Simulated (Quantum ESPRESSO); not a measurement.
## Angle-resolved view of monolayer P

How far below the vacuum do the levels of monolayer P lie, and where along the normal do they sit?

Method: DFT, PBEsol, plane waves, ultrasoft GBRV pseudopotentials, scalar-relativistic, in Quantum ESPRESSO 7.5.

## (1) Set-up

The cell holds 4 atoms: 4 P. Cell: a = 4.379 Å, b = 3.316 Å, c = 17.131 Å, α = 90.0°, β = 90.0°, γ = 90.0°. It derives from P. How the cell was made: sheets cut from a layered crystal; 1 sheet. Regions: L1, 2 atoms (2 P); L2, 2 atoms (2 P). Vacuum lies along c.

## (2) Relaxing the atoms

Levels and vacuum steps follow bond lengths, so the atoms are relaxed first. A dispersion term is on.

relax.in

```
&control
  calculation = 'relax'
  prefix = 'pes'
  outdir = './tmp'
  pseudo_dir = './pp'
  tprnfor = .true.
  nstep = 45
  forc_conv_thr = 0.00117
/
&system
  ibrav = 0
  nat = 4
  ntyp = 1
  ecutwfc = 40.0
  ecutrho = 200.0
  occupations = 'smearing'
  nbnd = 18
  smearing = 'fd'
  degauss = 0.00147
  vdw_corr = 'dft-d3'
  dftd3_version = 4
/
&electrons
  conv_thr = 2.4e-08
  mixing_beta = 0.3
  electron_maxstep = 120
  mixing_mode = 'local-TF'
/
&ions
/
ATOMIC_SPECIES
P 30.9738 p_pbesol_v1.5.uspp.F.UPF
CELL_PARAMETERS angstrom
 4.379300000 0.000000000 0.000000000
 0.000000000 3.316400000 0.000000000
 0.000000000 0.000000000 17.130768160
ATOMIC_POSITIONS crystal
P 0.419320000 0.000000000 0.562191261
P 0.080680000 0.500000000 0.562191261
P 0.919320000 0.500000000 0.437808739
P 0.580680000 0.000000000 0.437808739
K_POINTS automatic
6 6 1 0 0 0
```

Run with:

```
$ OMP_NUM_THREADS=1 mpirun -n 4 pw.x -nk 4 -in relax.in > relax.out
```

The program printed:

```text
Program PWSCF v.7.5 starts

     This program is part of the open-source Quantum ESPRESSO suite
     for quantum simulation of materials; please cite
         "P. Giannozzi et al., J. Phys.:Condens. Matter 21 395502 (2009);
         "P. Giannozzi et al., J. Phys.:Condens. Matter 29 465901 (2017);
         "P. Giannozzi et al., J. Chem. Phys. 152 154105 (2020);
          URL
     in publications or presentations arising from this work. More details at

     Parallel version (MPI & OpenMP), running on       4 processor cores
     Number of MPI processes:                 4
     Threads/MPI process:                     1

     MPI processes distributed on     1 nodes
     231039 MiB available memory on the printing compute node when the environment starts

     Current dimensions of program PWSCF are:
     Max number of different atomic species (ntypx) = 10
     Max number of k-points (npk) =  40000
     Max angular momentum in pseudopotentials (lmaxx) =  4
     Message from routine setup:
     using ibrav=0 with symmetry is DISCOURAGED, use correct ibrav instead

     K-points division:     npool     =       4
     Subspace diagonalization in iterative solution of the eigenvalue problem:
     a serial algorithm will be used

     G-vector sticks info
     --------------------
     sticks:   dense  smooth     PW     G-vecs:    dense   smooth      PW
     Sum         829     661    199                80165    57403    9557

     Using Slab Decomposition

     bravais-lattice index     =            0
     lattice parameter (alat)  =       8.2757  a.u.
     unit-cell volume          =    1678.9781 (a.u.)^3
     number of atoms/cell      =            4
     number of atomic types    =            1
     number of electrons       =        20.00
     number of Kohn-Sham states=           18
     kinetic-energy cutoff     =      40.0000  Ry
     charge density cutoff     =     200.0000  Ry
     scf convergence threshold =      2.4E-08
     mixing beta               =       0.3000
     number of iterations used =            8  local-TF  mixing
     energy convergence thresh.=      1.0E-04
     force convergence thresh. =      1.2E-03
     Exchange-correlation= SLA  PW   PSX  PSC
                           (   1   4  10   8   0   0   0)
     nstep                     =           45

     celldm(1)=   8.275678  celldm(2)=   0.000000  celldm(3)=   0.000000
     celldm(4)=   0.000000  celldm(5)=   0.000000  celldm(6)=   0.000000

     crystal axes: (cart. coord. in units of alat)
               a(1) = (   1.000000   0.000000   0.000000 )
               a(2) = (   0.000000   0.757290   0.000000 )
               a(3) = (   0.000000   0.000000   3.911759 )

     reciprocal axes: (cart. coord. in units 2 pi/alat)
               b(1) = (  1.000000  0.000000  0.000000 )
               b(2) = (  0.000000  1.320498  0.000000 )
               b(3) = (  0.000000  0.000000  0.255639 )

     PseudoPot. # 1 for P  read from file:
     ./pp/p_pbesol_v1.5.uspp.F.UPF
     Pseudo is Ultrasoft + core correction, Zval =  5.0
     Generated by new atomic code, or converted to UPF format
     Using radial grid of  903 points,  6 beta functions with:
                l(1) =   0
                l(2) =   0
                l(3) =   1
                l(4) =   1
                l(5) =   2
                l(6) =   2
     Q(r) pseudized with  8 coefficients,  rinner =    1.300   1.300   1.300
                                                       1.300   1.300

     atomic species   valence    mass     pseudopotential
     P                 5.00    30.97380     P ( 1.00)

      8 Sym. Ops., with inversion, found ( 4 have fractional translation)

   Cartesian axes

     site n.     atom                  positions (alat units)
         1        P      tau(   1) = (   0.4193200   0.0000000   2.1991570  )
         2        P      tau(   2) = (   0.0806800   0.3786450   2.1991570  )
         3        P      tau(   3) = (   0.9193200   0.3786450   1.7126025  )
         4        P      tau(   4) = (   0.5806800   0.0000000   1.7126025  )

     --------------------------------------------
     DFT-D3 Dispersion Correction (3-body terms):
     --------------------------------------------
       Reference C6 values for interpolation:

         atom   Coordination number   C6
         P          0.000           383.38
         P          0.995           361.25
         P          2.010           351.11
         P          2.986           303.38

       Values used:

         atom   Coordination number  R0_AB[au]  C6      C8
         P          3.865            3.309    303.38  16807.08
         P          3.865            3.309    303.38  16807.08
         P          3.865            3.309    303.38  16807.08
         P          3.865            3.309    303.38  16807.08

         Molecular C6 ( Ry / a.u.^6 ) =      4854.05

     number of k points=    16  Fermi-Dirac smearing, width (Ry)=  0.0015
                       cart. coord. in units 2pi/alat
        k(    1) = (   0.0000000   0.0000000   0.0000000), wk =   0.0555556
        k(    2) = (   0.0000000   0.2200830   0.0000000), wk =   0.1111111
        k(    3) = (   0.0000000   0.4401660   0.0000000), wk =   0.1111111
        k(    4) = (   0.0000000  -0.6602491   0.0000000), wk =   0.0555556
        k(    5) = (   0.1666667   0.0000000   0.0000000), wk =   0.1111111
        k(    6) = (   0.1666667   0.2200830   0.0000000), wk =   0.2222222
        k(    7) = (   0.1666667   0.4401660   0.0000000), wk =   0.2222222
        k(    8) = (   0.1666667  -0.6602491   0.0000000), wk =   0.1111111
        k(    9) = (   0.3333333   0.0000000   0.0000000), wk =   0.1111111
        k(   10) = (   0.3333333   0.2200830   0.0000000), wk =   0.2222222
        k(   11) = (   0.3333333   0.4401660   0.0000000), wk =   0.2222222
        k(   12) = (   0.3333333  -0.6602491   0.0000000), wk =   0.1111111
        k(   13) = (  -0.5000000   0.0000000   0.0000000), wk =   0.0555556
        k(   14) = (  -0.5000000   0.2200830   0.0000000), wk =   0.1111111
        k(   15) = (  -0.5000000   0.4401660   0.0000000), wk =   0.1111111
        k(   16) = (  -0.5000000  -0.6602491   0.0000000), wk =   0.0555556

     Dense  grid:    80165 G-vectors     FFT dimensions: (  40,  30, 150)

     Smooth grid:    57403 G-vectors     FFT dimensions: (  36,  30, 135)

     Estimated max dynamical RAM per process >     124.95 MB

     Estimated total dynamical RAM >     441.09 MB

     Initial potential from superposition of free atoms

     starting charge      19.9994, renormalised to      20.0000

[...]
new trust radius        =       0.0053886380 bohr
     new conv_thr            =       0.0000000002 Ry

ATOMIC_POSITIONS (crystal)
P                0.4188342191       -0.0000000000        0.5617167898
P                0.0811657809        0.5000000000        0.5617167898
P                0.9188342191        0.5000000000        0.4382832102
P                0.5811657809       -0.0000000000        0.4382832102

     XML data file
     NEW-OLD atomic charge density approx. for the potential

[...]
per-process dynamical memory:    67.0 Mb

     Self-consistent Calculation

[...]
Threshold (ethr) on eigenvalues was too large:
     Diagonalizing with lowered threshold

[...]
total energy              =     -61.94826462 Ry
[...]
iteration #  2     ecut=    40.00 Ry     beta= 0.30
     Davidson diagonalization with overlap
     ethr =  1.46E-08,  avg # of iterations =  1.0

[...]
total cpu time spent up to now is       39.6 secs

     total energy              =     -61.94826399 Ry
     estimated scf accuracy    <       0.00000171 Ry

     iteration #  3     ecut=    40.00 Ry     beta= 0.30
     Davidson diagonalization with overlap
     ethr =  8.54E-09,  avg # of iterations =  2.0

     negative rho (up, down):  2.927E-04 0.000E+00

     total cpu time spent up to now is       40.8 secs

     total energy              =     -61.94826425 Ry
     estimated scf accuracy    <       0.00000002 Ry

     iteration #  4     ecut=    40.00 Ry     beta= 0.30
     Davidson diagonalization with overlap
     ethr =  1.11E-10,  avg # of iterations =  7.0

     negative rho (up, down):  2.928E-04 0.000E+00

     total cpu time spent up to now is       42.6 secs

     total energy              =     -61.94826437 Ry
     estimated scf accuracy    <       0.00000003 Ry

     iteration #  5     ecut=    40.00 Ry     beta= 0.30
     Davidson diagonalization with overlap
     ethr =  1.11E-10,  avg # of iterations =  1.0

     negative rho (up, down):  2.929E-04 0.000E+00

     total cpu time spent up to now is       43.7 secs

     total energy              =     -61.94826435 Ry
     estimated scf accuracy    <       0.00000003 Ry

     iteration #  6     ecut=    40.00 Ry     beta= 0.30
     Davidson diagonalization with overlap
     ethr =  1.11E-10,  avg # of iterations =  2.5

     negative rho (up, down):  2.908E-04 0.000E+00

     total cpu time spent up to now is       45.0 secs

     total energy              =     -61.94826435 Ry
     estimated scf accuracy    <       0.00000005 Ry

     iteration #  7     ecut=    40.00 Ry     beta= 0.30
     Davidson diagonalization with overlap
     ethr =  1.11E-10,  avg # of iterations =  2.1

     negative rho (up, down):  2.896E-04 0.000E+00

     total cpu time spent up to now is       46.2 secs

     total energy              =     -61.94826437 Ry
     estimated scf accuracy    <          8.4E-09 Ry

     iteration #  8     ecut=    40.00 Ry     beta= 0.30
     Davidson diagonalization with overlap
     ethr =  4.20E-11,  avg # of iterations =  1.6

     negative rho (up, down):  2.879E-04 0.000E+00

     total cpu time spent up to now is       47.4 secs

     total energy              =     -61.94826437 Ry
     estimated scf accuracy    <       0.00000002 Ry

     iteration #  9     ecut=    40.00 Ry     beta= 0.30
     Davidson diagonalization with overlap
     ethr =  4.20E-11,  avg # of iterations =  2.0

     negative rho (up, down):  2.856E-04 0.000E+00

     total cpu time spent up to now is       48.2 secs

     End of self-consistent calculation

[...]
k = 0.0000 0.2201 0.0000 (  7189 PWs)   bands (ev):

[...]
k = 0.0000 0.4402 0.0000 (  7176 PWs)   bands (ev):

[...]
k = 0.0000-0.6602 0.0000 (  7132 PWs)   bands (ev):

[...]
k = 0.1667 0.0000 0.0000 (  7213 PWs)   bands (ev):

[...]
k = 0.1667 0.2201 0.0000 (  7186 PWs)   bands (ev):

[...]
k = 0.1667 0.4402 0.0000 (  7176 PWs)   bands (ev):

[...]
k = 0.1667-0.6602 0.0000 (  7156 PWs)   bands (ev):

[...]
k = 0.3333 0.0000 0.0000 (  7152 PWs)   bands (ev):

[...]
3.9596   4.4801

          k = 0.3333 0.2201 0.0000 (  7165 PWs)   bands (ev):

[...]
4.3228   4.3260

          k = 0.3333 0.4402 0.0000 (  7152 PWs)   bands (ev):

[...]
5.3054   5.8338

          k = 0.3333-0.6602 0.0000 (  7166 PWs)   bands (ev):

[...]
4.8120   4.8120

          k =-0.5000 0.0000 0.0000 (  7176 PWs)   bands (ev):

   -15.2283 -15.2283  -9.8992  -9.8992  -4.4021  -4.4021  -3.9539  -3.9539
    -2.2829  -2.2829   0.6943   0.6943   2.0494   2.0494   2.3692   2.3692
     4.9355   4.9355

          k =-0.5000 0.2201 0.0000 (  7168 PWs)   bands (ev):

   -14.9170 -14.9170  -9.7683  -9.7683  -5.8982  -5.8982  -4.2444  -4.2444
    -2.2858  -2.2858   1.4094   1.4094   2.2407   2.2407   3.2728   3.2728
     5.1675   5.1675

          k =-0.5000 0.4402 0.0000 (  7180 PWs)   bands (ev):

   -14.0459 -14.0459 -10.1432 -10.1432  -7.2305  -7.2305  -4.6875  -4.6875
    -2.9023  -2.9023   1.6963   1.6963   2.3578   2.3578   4.2746   4.2746
     5.7680   5.7680

          k =-0.5000-0.6602 0.0000 (  7188 PWs)   bands (ev):

   -13.2351 -13.2351 -11.1305 -11.1305  -6.3352  -6.3352  -6.2518  -6.2518
    -2.6107  -2.6107   1.1160   1.1160   3.1166   3.1166   4.4713   4.4713
     4.7935   4.7935

     the Fermi energy is    -0.8847 ev

!    total energy              =     -61.94826437 Ry
     estimated scf accuracy    <          1.4E-10 Ry
     smearing contrib. (-TS)   =      -0.00000000 Ry
     internal energy E=F+TS    =     -61.94826437 Ry

     The total energy is F=E-TS. E is the sum of the following terms:
     one-electron contribution =    -288.70096809 Ry
     hartree contribution      =     148.04577685 Ry
     xc contribution           =     -23.42553656 Ry
     ewald contribution        =     102.18341594 Ry
     DFT-D3 Dispersion         =      -0.05095251 Ry

     convergence has been achieved in   9 iterations

     negative rho (up, down):  2.856E-04 0.000E+00

     Forces acting on atoms (cartesian axes, Ry/au):

     atom    1 type  1   force =    -0.00025344    0.00000000    0.00010206
     atom    2 type  1   force =     0.00025344    0.00000000    0.00010206
     atom    3 type  1   force =    -0.00025344    0.00000000   -0.00010206
     atom    4 type  1   force =     0.00025344    0.00000000   -0.00010206

     Total force =     0.000546     Total SCF correction =     0.000011
     Energy error            =      1.8E-05 Ry
     Gradient error          =      2.5E-04 Ry/Bohr

     bfgs converged in   4 scf cycles and   3 bfgs steps
     (criteria: energy <  1.0E-04 Ry, force <  1.2E-03 Ry/Bohr)

     End of BFGS Geometry Optimization

     Final energy             =     -61.9482643709 Ry

     File ./tmp/pes.bfgs deleted, as requested
Begin final coordinates

ATOMIC_POSITIONS (crystal)
P                0.4188342191       -0.0000000000        0.5617167898
P                0.0811657809        0.5000000000        0.5617167898
P                0.9188342191        0.5000000000        0.4382832102
P                0.5811657809       -0.0000000000        0.4382832102
End final coordinates

     XML data file, charge density, pseudopotentials, collected wavefunctions

     Called by init_run:

     Called by electrons:

     Called by c_bands:

     Called by *egterg:

     Called by h_psi:
                                        0.00s GPU  (     655 calls)

     General routines

     Parallel routines

=------------------------------------------------------------------------------=
   JOB DONE.
=------------------------------------------------------------------------------=
```

It took 49 s on 4 MPI ranks of Intel Xeon Platinum 8375C at 2.90GHz (Ice Lake), shared host; 3.3 min of CPU time.

The steps of the relaxation:

```tsv
step	energy less that of the first step (eV)	largest force (eV/Å)
1	0.0000	0.1288
2	-0.0012	0.0882
3	-0.0019	0.0437
4	-0.0022	0.0070
```

A gap read on the k-mesh alone can miss the band edges.

This step gave:

| Property | Result |
| --- | --- |
| free energy | -842.8491 eV |
| Fermi energy | -0.8847 eV |
| gap on the k-mesh | 0.7098 eV |

The relaxation ends 0.5 meV an atom lower, with a largest force of 0.0070 eV/Å.

(Continued in part 2 of 5.)

[Logs are printed without paths, hosts, clocks, repeated set-up lines and the standing remarks that a program may print on its own settings, such as how far it seeks lower states.]

[Hosts, paths, dates, database ids (printed as entryN), source tags and the programs' standing remarks are cut or masked in the printed files.]

[Maps of the electrostatic potential energy from the unnamed code leave out the sawtooth potential of an applied field or a dipole correction, so their vacuum need not be flat; work functions include it.]
